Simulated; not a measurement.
Entries from a set of simulations; values are calculated unless marked as measured.

```
! title: Bi3O4Cl (C2/c): spin-orbit coupling beyond the local functionals
! method: DFT, HSE06 with spin-orbit coupling, plane waves, PAW (and 1 further level or step)
! program: unnamed code
! settings of one run: cutoff 420 eV, 2×2×2 k-mesh, default PAW, PAW set soft 2
! cost: 2 runs, 4 min in all on 1 × NVIDIA H100 80GB HBM3 (shared by 6 runs) with 3 threads of AMD EPYC 7R13 (Zen 3), shared host (the runs of this entry)
! notes: The cell and positions come from the Crystallography Open Database and are kept as given unless a step says otherwise.
! HSE06: 3.62 eV
! HSE06+SOC: 3.36 eV
CELL_PARAMETERS angstrom
9.64068 -2.82380 0.00000
9.64068 2.82380 0.00000
-1.53652 0.00000 5.48422
ATOMIC_POSITIONS crystal
Bi 0.29250 0.70750 0.75000
Bi 0.70750 0.29250 0.25000
Bi 0.93879 0.35443 0.93320
Bi 0.64557 0.06121 0.56680
Bi 0.06121 0.64557 0.06680
Bi 0.35443 0.93879 0.43320
Cl 0.00000 0.50000 0.50000
Cl 0.50000 0.00000 0.00000
O 0.05500 0.13120 0.60740
O 0.86880 0.94500 0.89260
O 0.94500 0.86880 0.39260
O 0.13120 0.05500 0.10740
O 0.49880 0.63140 0.47940
O 0.36860 0.50120 0.02060
O 0.50120 0.36860 0.52060
O 0.63140 0.49880 0.97940
```

[Paths, hosts, dates, memory and timing lines, banners, echoed tables and standing remarks are left out of the program output.]

[Logs are printed without paths, hosts, clocks, repeated set-up lines and the standing remarks that a program may print on its own settings, such as how far it seeks lower states.]

[Runs of the session that timed out or met a known fault of the program may be left out.]

[Cells called generated may have been cut or substituted from an entry of the Crystallography Open Database or the Materials Project.]

[Hosts, paths, dates, database ids (printed as entryN), source tags and the programs' standing remarks are cut or masked in the printed files.]
